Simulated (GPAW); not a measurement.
Consider CuSe2 (Pnnm).

```xyz
6
Lattice="5.0252 0.0000 0.0000 0.0000 6.1941 0.0000 0.0000 0.0000 3.7447" Properties=species:S:1:pos:R:3 pbc="T T T"
Se    3.4347    0.7129    1.8723
Se    1.5905    5.4812    1.8723
Se    0.9221    2.3841    0.0000
Se    4.1031    3.8100    0.0000
Cu    2.5126    3.0970    1.8723
Cu    0.0000    0.0000    0.0000
```

Absorber: atom 5, with 6 Se at 2.56 Å (octahedral, site symmetry 2/m). Method: GPAW, LDA, excited-electron core hole (neutral cell), 24-atom cell with 8.0 Å between holes, 4×4×4 k points, dipole transitions, Gaussian full width 1.55 eV up to 4 eV, rising linearly to 3.5 eV at 25 eV.

Question: What does the Cu K edge look like?

Main maxima up to 30 eV above the zero (height): 1.6 eV (0.14), 6.6 eV (2.27), 12.0 eV (1.23) and 27.4 eV (1.02). A K edge sees empty p states on the absorber. The total-energy difference is 8991.04 eV. One term is added: -29.79 eV, since the hole is spin-paired here and a spin-polarised one costs that much less in the free atom (computed apart). The photon energy is then 8961.25 eV. The tabulated edge of the element is 8979 eV. The functional leaves an error in such absolute values: in the free atom LDA prices this hole 18.3 eV below PBE (computed apart), and PBE is itself good to a few eV.

The Cu K spectrum (energy from the lowest empty level; intensity scaled to a mean of 1 over the first 20 eV; polarised curves are means over the symmetry-equivalent atoms):

```csv
E (eV),isotropic,ε ∥ x,ε ∥ y,ε ∥ z
-2.0,0.00,0.00,0.00,0.00
-1.4,0.00,0.00,0.00,0.00
-0.8,0.02,0.01,0.02,0.02
-0.2,0.05,0.04,0.05,0.06
0.4,0.09,0.08,0.09,0.10
1.0,0.12,0.13,0.11,0.12
1.6,0.14,0.17,0.12,0.15
2.2,0.12,0.14,0.10,0.13
2.8,0.09,0.09,0.07,0.10
3.4,0.15,0.15,0.14,0.16
4.0,0.37,0.39,0.41,0.30
4.6,0.79,0.88,0.91,0.57
5.2,1.39,1.50,1.48,1.17
5.8,1.96,1.95,1.85,2.08
6.4,2.26,2.11,1.96,2.71
7.0,2.16,2.08,1.89,2.52
7.6,1.80,1.87,1.73,1.82
8.2,1.44,1.55,1.58,1.19
8.8,1.22,1.28,1.48,0.89
9.4,1.13,1.17,1.39,0.84
10.0,1.14,1.17,1.33,0.93
10.6,1.18,1.17,1.29,1.08
11.2,1.21,1.16,1.24,1.23
11.8,1.23,1.16,1.16,1.35
12.4,1.22,1.17,1.09,1.40
13.0,1.19,1.15,1.05,1.36
13.6,1.13,1.09,1.04,1.26
14.2,1.07,1.03,1.02,1.15
14.8,1.01,0.98,1.01,1.04
15.4,0.97,0.96,1.00,0.95
16.0,0.94,0.95,0.99,0.89
16.6,0.92,0.93,0.98,0.87
17.2,0.91,0.90,0.95,0.88
17.8,0.90,0.87,0.91,0.92
18.4,0.90,0.86,0.88,0.96
19.0,0.91,0.88,0.86,1.00
19.6,0.93,0.91,0.87,1.01
20.2,0.95,0.96,0.90,1.01
20.8,0.98,1.00,0.94,1.00
21.4,0.99,1.03,0.97,0.99
22.0,1.00,1.04,1.00,0.98
22.6,1.00,1.03,1.01,0.97
23.2,0.99,1.02,1.00,0.96
23.8,0.99,1.01,1.00,0.95
24.4,0.98,0.99,0.99,0.96
25.0,0.98,0.99,1.00,0.97
25.6,0.99,0.98,1.01,0.98
26.2,1.00,0.99,1.04,0.99
26.8,1.01,0.99,1.05,0.99
27.4,1.02,1.00,1.05,0.99
28.0,1.01,1.02,1.04,0.98
28.6,1.01,1.02,1.03,0.96
29.2,0.99,1.02,1.01,0.95
29.8,0.97,1.01,0.98,0.93
30.4,0.95,0.98,0.96,0.92
31.0,0.93,0.95,0.94,0.90
31.6,0.91,0.92,0.91,0.89
```

The script folds with a Gaussian, whereas the core hole's own line is a Lorentzian, so the onset is too steep and the first peak too high. The unit cell's mesh shows no gap over 0.35 eV. That is right for a metallic compound; for a small-gap or correlated insulator it would be the fault of the functional or of the assumed magnetic order, and the hole would be screened too well. The structure is a published determination, not relaxed.

Wall times of the underlying runs (GPAW, LDA, CuSe2, cutoff 430 eV), all on 4 MPI ranks of Arm Neoverse V2, shared host:

| run | atoms | k-mesh | spectrum's k-mesh | empty bands | core hole | wall time |
| --- | --- | --- | --- | --- | --- | --- |
| SCF | 6 | 5×4×7 | – | – | – | 15 s |
| core-level spectrum | 24 | 4×4×4 | 4×4×4 | 279 | XCH | 21 min |

[Banner, clock and machine lines of the logs are left out without a mark of their own.]

[Logs are printed without paths, hosts, clocks, repeated set-up lines and the standing remarks that a program may print on its own settings, such as how far it seeks lower states.]

[Hosts, paths, dates, database ids (printed as entryN), source tags and the programs' standing remarks are cut or masked in the printed files.]

[Lists of maxima count a maximum above −3 eV only where it reaches 4 % of the highest in the window and stands out from its surroundings by 2 % of it (1.5 % where it reaches 55 %); shoulders and weaker maxima are passed over, and of the rest the first, up to two pre-edge ones and the few strongest are named.]
